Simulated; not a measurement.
# H_i (bond centre, by S) in MgSc2S4 (Fd-3m), charge −1, part 2 of 2

Aim: the structure, spin and electronic states of H_i (bond centre, by S) in MgSc2S4 (Fd-3m) with charge −1. The model is a cell of 56 host atoms with 1 H put in.

Plane-wave PAW DFT, PBEsol; relaxation and single points of a defect supercell at fixed charge in a uniform background.

So far: Starting point; Geometry, PBEsol.

### 3. Single point

Level of this step: plane-wave PAW DFT, PBEsol; single point of a charged defect supercell on the structure relaxed with PBEsol.

The relaxed structure is kept and the sampling changed to a 2×2×2 shifted mesh. This run also reports how far each state near the gap is spread, and the spin density at the nuclei.

The sampling is now a 2×2×2 shifted mesh.

qm1_M2.point/input.yaml

```yaml
crystal:
  checkpoint: "../qm1_M2.relax.run"
  host: checkpoint
total_charge: -1
basis:
  ecutwfc: 420
  xc_grid: 2
hamiltonian:
  xc: pbesol
kpoints:
  mp_grid: { grid: [2, 2, 2], shift: [0.5, 0.5, 0.5] }
magnetization:
  spin_polarized: true
  initial_magnetization: 2
  spin_locking: { lock_magnetization: hard }
scf:
  occupations: { method: fermi_dirac, width: 0.01 }
  max_iter: 60
output:
  forces: true
  eigenvalues: true
  charged_corrections:
    epsilon: 6.61
    static_epsilon: 15.67
    defect_position: [0.316325, 0.683675, 0.683675]
  eigenstates: { localisation: true }
  populations: true
  efg: {}
checkpoint:
  read: "../qm1_M2.relax.run"
  write: "../qm1_M2.point.run"
  compress: false
  write_wavefunctions: false
  write_every: 100000
```

Started as:

```bash
> dft run input.yaml --threads 4 --pin off --max-ram 7536MiB --backend cpu --events-out ev --progress --plain --runs-dir out
```

Numbers of over 12 decimals in the logs are rounded to 6 here.

Output:

```text
[...]
crystal.checkpoint: the structure is that of <dir>, a `relax` run, at its step 16: its result, under pbesol at a charge of -1 e; 57 atoms read, 0 with a starting moment; crystal.structure_sha256 for this input is
[...]
Crystal: 57 atoms, lattice volume = 1184.527 Å³
Basis set: ecut = 420 eV, 23031 PW (Γ), exchange–correlation on 144×144×144 points (8 copies of the dense FFT grid, shifted against one another)
Bands: 283, of which v1, the nominal top of the filled ones, is band 225 counted from 1 (224 counted from 0)
Symmetry: 1 space group operations
[...]
k-points: 4 of 8 (time reversal used)
[...]
Stability of the state it starts from, as read at its close in the collinear treatment: not read negative (Ritz values of 1 − χ₀K, real part plus size of imaginary part, from 0.58 to 0.71, by its mixing steps under no symmetry); [...]
Starting moments: Σ|m| = 2 μB on 57 of 57 sites; this step starts from the density that it was given
[...]
iter 1 solved again at ethr=1.54e-6 eV; its pass at ethr=3.10e-3 eV (dr2=6.94e-3 eV) is discarded
SCF iter   1: F=—  HF=-77503.431768 eV  |F-HF|=—  |Δ(HF+E_count)|=         —  Δρ=5.86e-4 (↑5.86e-4 ↓3.18e-4)  dr2=6.38e-3  dr2_m=1.18e-3  M=2.000 μB ∫|m|=2.120 μB  β_m=0.30  ethr=1.54e-6  ⟨swp⟩=5.0  Hψ=14521  notcnv=0
[...]
spin=Collinear: Kerker preconditioning applied to the charge; magnetization (m = ρ↑ − ρ↓) channel mixes plain (no charge-response kernel on spin).
SCF iter   2: F=—  HF=-77503.432434 eV  |F-HF|=—  |Δ(HF+E_count)|=   6.66e-4  Δρ=4.34e-4 (↑4.34e-4 ↓2.39e-4)  dr2=3.41e-3  dr2_m=6.63e-4  M=2.000 μB ∫|m|=2.119 μB  β_m=0.65  ethr=1.42e-6  ⟨swp⟩=1.4  Hψ=2267  notcnv=0
[...]
SCF iter  10: F=-77503.434554 eV  HF=-77503.434554 eV  |F-HF|=8.89e-9  |Δ(HF+E_count)|=   1.10e-8  Δρ=4.77e-7 (↑4.77e-7 ↓3.76e-7)  dr2=2.10e-8  dr2_m=3.37e-10  M=2.000 μB ∫|m|=2.115 μB  ethr=2.22e-11  ⟨swp⟩=6.4  Hψ=6335  notcnv=0
SCF 1 converged in 10 iterations: F = -77503.434554 eV  dr2 = 2.10e-8
[...]
SCF converged after 10 iterations
[...]
Magnetization: 2.0000 μB (226.0000 up, 224.0000 down)
Absolute magnetization: 2.1174 μB (∫|ρ↑−ρ↓|, with the PAW one-centre terms)
[...]
Per-site moments (μB) at R_I (Å): [(0.00458739, 0.961369), (0.00749631, 1.002965), (0.00746856, 1.003419), [... 54 left out ...]
Free energy (F): -77503.434554 eV
[...]
Internal energy: -77503.425625 eV  (E = F + TS)
E sigma→0 (E₀):  -77503.430090 eV
Entropy (-TS):   -0.008929 eV (-0.157 meV/atom)
Fermi energy:    7.855290 (↑ 7.911554, ↓ 6.806776) eV
[...]
--- Forces (eV/Å), atoms counted from 1 ---
  atom   1  Mg     0.00501178    -0.00182876    -0.00108036
  atom   2  Mg     0.00356390    -0.00057911    -0.00162067
  [... 3 atoms left out ...]
  atom   6  Mg    -0.00403532    -0.00112115     0.00052645
  [... 5 atoms left out ...]
  atom  12  Sc    -0.00522295    -0.00280462     0.00151605
  atom  13  Sc    -0.01260360     0.01004683    -0.00786555
  [... 4 atoms left out ...]
  atom  18  Sc    -0.00314840    -0.00537371     0.00030482
  [... 7 atoms left out ...]
  atom  26  S     -0.00065274     0.00511078     0.01740661
  [... 11 atoms left out ...]
  atom  38  S     -0.01737710     0.00736687    -0.02245855
  [... 3 atoms left out ...]
  atom  42  S      0.03763871    -0.01435724    -0.02181784
  [... 5 atoms left out ...]
  atom  48  S      0.01212703     0.01098636    -0.00205081
  [... 5 atoms left out ...]
  atom  54  S     -0.00624747    -0.01411826    -0.00247298
  [... 2 atoms left out ...]
  atom  57  H      0.01145274    -0.00824787    -0.00459691
  max |Σ_I F_I| component: 2.21e-5 eV/Å
--- PAW observables at the nuclei: V_zz in 10²¹ V/m², potentials from the cell's mean, atoms counted from 1 ---
  [... 10 lines on atoms farther from the defect left out ...]
  atom   6  Mg V_zz =    +0.833062   η = 0.0261   by run symmetry: allowed
            electrostatic potential = -1099.979781 V   contact ρ = 7762.454619 e/Å³   contact ρ_s (e/Å³): all electrons +0.176339, valence +0.174483
  [... 10 lines on atoms farther from the defect left out ...]
  atom  12  Sc V_zz =    +0.739968   η = 0.2437   by run symmetry: allowed
[...]
atom  13  Sc V_zz =    +0.606973   η = 0.3183   by run symmetry: allowed
[...]
atom  18  Sc V_zz =    +0.527598   η = 0.3542   by run symmetry: allowed
[...]
atom  26  S  V_zz =   +14.810095   η = 0.0076   by run symmetry: allowed
[...]
atom  38  S  V_zz =    +2.397362   η = 0.1590   by run symmetry: allowed
[...]
atom  42  S  V_zz =    +2.593016   η = 0.1398   by run symmetry: allowed
[...]
atom  48  S  V_zz =    +1.954696   η = 0.0978   by run symmetry: allowed
[...]
atom  54  S  V_zz =    +2.379506   η = 0.1804   by run symmetry: allowed
[...]
atom  57  H  V_zz =    +1.950052   η = 0.0023   by run symmetry: allowed
[...]
--- Charged-cell corrections in eV (Makov–Payne, q = -1.000 e, ε = 6.610 of the electrons, 15.670 with the ions) ---
[...]
E_corr1          = +0.292086  (monopole, q²α_M/2εL)
  F Makov-Payne    = n/a  (the rows are of the electrons' constant alone; dft place-levels tells what screens the charge)
[...]
--- Band table (eV; the first three rows and the last of 8) ---
[...]
[... further k-points left out ...]
--- Löwdin populations: 57 sites ---
  site symbol       q [e]    m [muB]
     0     Mg      8.5731     0.0095
     1     Mg      8.5726     0.0168
  [... 3 atoms left out ...]
     5     Mg      8.5573     0.0120
  [... 5 atoms left out ...]
    11     Sc     10.2220     0.1084
    12     Sc     10.2218     0.1062
  [... 4 atoms left out ...]
    17     Sc     10.2215     0.1050
  [... 7 atoms left out ...]
    25      S      6.3188     0.0039
  [... 11 atoms left out ...]
    37      S      6.6827    -0.0018
  [... 3 atoms left out ...]
    41      S      6.6829    -0.0021
  [... 5 atoms left out ...]
    47      S      6.7088    -0.0021
  [... 5 atoms left out ...]
    53      S      6.6835    -0.0019
  [... 2 atoms left out ...]
    56      H      0.8652     0.0187
  spilling = 0.005398 (of n_electrons = 450.000000)
```

The job ended after 3.7 min (4 threads of Arm Neoverse V1, shared host; peak memory 6.2 GiB).

Reading the cycles: dr2 is the Hartree energy of the density residual (eV), the measure of convergence; HF is the Harris–Foulkes estimate of the energy, which meets the free energy F at convergence.

Under PBEsol at a 2×2×2 shifted mesh the largest force component on this structure is 0.04 eV/Å.

From eigenstates.tsv, first k-point; energies on the run's zero. The participation number counts the atoms that a state is spread over, of 57; bands count from 0.

```csv
spin,band,energy (eV),occupation,participation,largest share on,share
down,218,5.260,1.00,24.4,S25,0.11
down,219,5.451,1.00,31.3,S31,0.07
down,220,5.486,1.00,30.7,S41,0.06
down,221,5.537,1.00,31.0,S42,0.07
down,222,5.771,1.00,35.4,S31,0.05
down,223,5.793,1.00,37.0,S31,0.04
down,224,7.830,0.00,39.0,Sc12,0.05
down,225,7.979,0.00,29.1,Sc24,0.07
down,226,7.989,0.00,29.7,Sc22,0.06
down,227,8.138,0.00,31.5,Sc18,0.06
down,228,8.161,0.00,28.1,Sc23,0.07
up,220,5.475,1.00,30.8,S41,0.06
up,221,5.527,1.00,31.1,S42,0.07
up,222,5.763,1.00,35.4,S31,0.05
up,223,5.784,1.00,37.1,S31,0.04
up,224,7.740,1.00,38.3,Sc12,0.05
up,225,7.884,0.94,26.6,Sc24,0.09
up,226,7.930,0.14,29.5,Sc22,0.06
up,227,8.060,0.00,31.2,Sc18,0.06
up,228,8.079,0.00,27.0,Sc23,0.08
up,229,8.104,0.00,30.9,Sc23,0.06
up,230,8.396,0.00,28.0,Sc12,0.07
```

Valence electrons by atom (Löwdin), nearest atoms first, with the excess over far atoms of the same element, which can also hold differences between inequivalent host sites (the log counts sites from 0):

```csv
atom,distance from the centre (Å),electrons,excess
H57,0.07,0.865,-
S26,1.31,6.319,-0.410
Mg6,2.96,8.557,-0.016
S38,2.98,6.683,-0.046
S54,2.99,6.684,-0.045
S42,2.99,6.683,-0.046
Sc13,3.47,10.222,-0.003
Sc12,3.48,10.222,-0.002
```

The largest moments in the atoms' spheres: Sc24 0.09, Sc21 0.08, Sc22 0.08, Sc16 0.07, Sc20 0.07, Sc17 0.07 μB.

Isotropic hyperfine couplings from the contact spin densities (Fermi contact term with core polarisation, no dipolar part), the largest:

```csv
atom,isotope,distance from the centre (Å),contact spin density (e/Å³),A (MHz)
H57,1H,0.07,0.0339,11.2
Mg2,25Mg,4.31,0.342,-6.9
Mg3,25Mg,4.30,0.339,-6.9
Mg4,25Mg,4.30,0.336,-6.8
Mg7,25Mg,6.52,0.323,-6.6
Mg5,25Mg,6.53,0.322,-6.5
Mg8,25Mg,6.52,0.322,-6.5
Mg1,25Mg,6.02,0.219,-4.4
Mg6,25Mg,2.96,0.176,-3.6
Sc24,45Sc,4.37,-0.0308,-2.5
```

From the caveats of place-levels on the PBEsol run of this state at a 2×2×2 shifted mesh, each cut to its opening words:

- charge −1 (2 μB): it parts from the run at its places by a charge that spreads by about 4.4 Å along one vector (1.8 Å or more is wide), by its potential at epsilon 6.61, taken [...]
- charge −1 (2 μB): its alignment with the host at atomic sites is doubtful: the mean over the far sites moves by -0.0994 eV from their farther parts to their nearer, more than [...]
- charge −1 (2 μB): its moments are held at its close (magnetization.spin_locking), by a field of 0.056 eV a Bohr magneton, and its energy and levels are of the state that this [...]

### 4. What came out

- charge: −1
- total moment: 2.00 μB, locked in the input
- energy over the lowest state of this charge, uncorrected: 0.10 eV
- energy gained in the first finished relaxation of this state as set up: 3.89 eV, from the start as set up
- largest displacement from the places given at the start: 1.74 Å
- neighbours of H57: S 1.37, Mg 2.90, S 2.92, S 2.95, S 2.97, Sc 3.51, Sc 3.53, Sc 3.54 Å
- states at the filling edge: filled in part

In words: At charge −1 the cell relaxes by 3.89 eV from its start (a figure that depends in part on that start) in its first finished relaxation; after the last one (PBEsol) atoms stand up to 1.74 Å from the places given at the start. place-levels (PBEsol) holds charge −1 at 0 μB (lowest) and 2 μB (0.10 eV over the lowest), and puts (0/−1) at 1.46 eV (with band filling) (no change of the lowest state) above the valence top, with a gap of 1.46 eV. Another run of this charge, with another spin or start, lies 0.10 eV lower under PBEsol at a 2×2×2 shifted mesh, a margin that sampling or further relaxation can turn. The energy fell by 3.890 eV from the randomly displaced start; against the sites as typed, Mg6 ends farthest off, by 1.74 Å, once the mean shift is taken out. Under PBEsol at a 2×2×2 shifted mesh, some levels at the filling edge are filled in part, under a smearing of 0.01 eV. Under PBEsol the spin or a carrier reads as spread out; as far as it is, those hyperfine couplings shrink as the cell grows and aren't those of a centre alone. Limits: PBEsol makes the gap too small and tends to spread out bound carriers.

[Logs are printed without paths, hosts, clocks, repeated set-up lines and the standing remarks that a program may print on its own settings, such as how far it seeks lower states.]

[Hosts, paths, dates, database ids (printed as entryN), source tags and the programs' standing remarks are cut or masked in the printed files.]

[A defect's name tells the site on which it was built; relaxed atoms can leave that site.]

[For some hosts the program warned that the k-mesh of the response run may be too coarse for force constants and the static dielectric constant; such warnings are not shown here.]
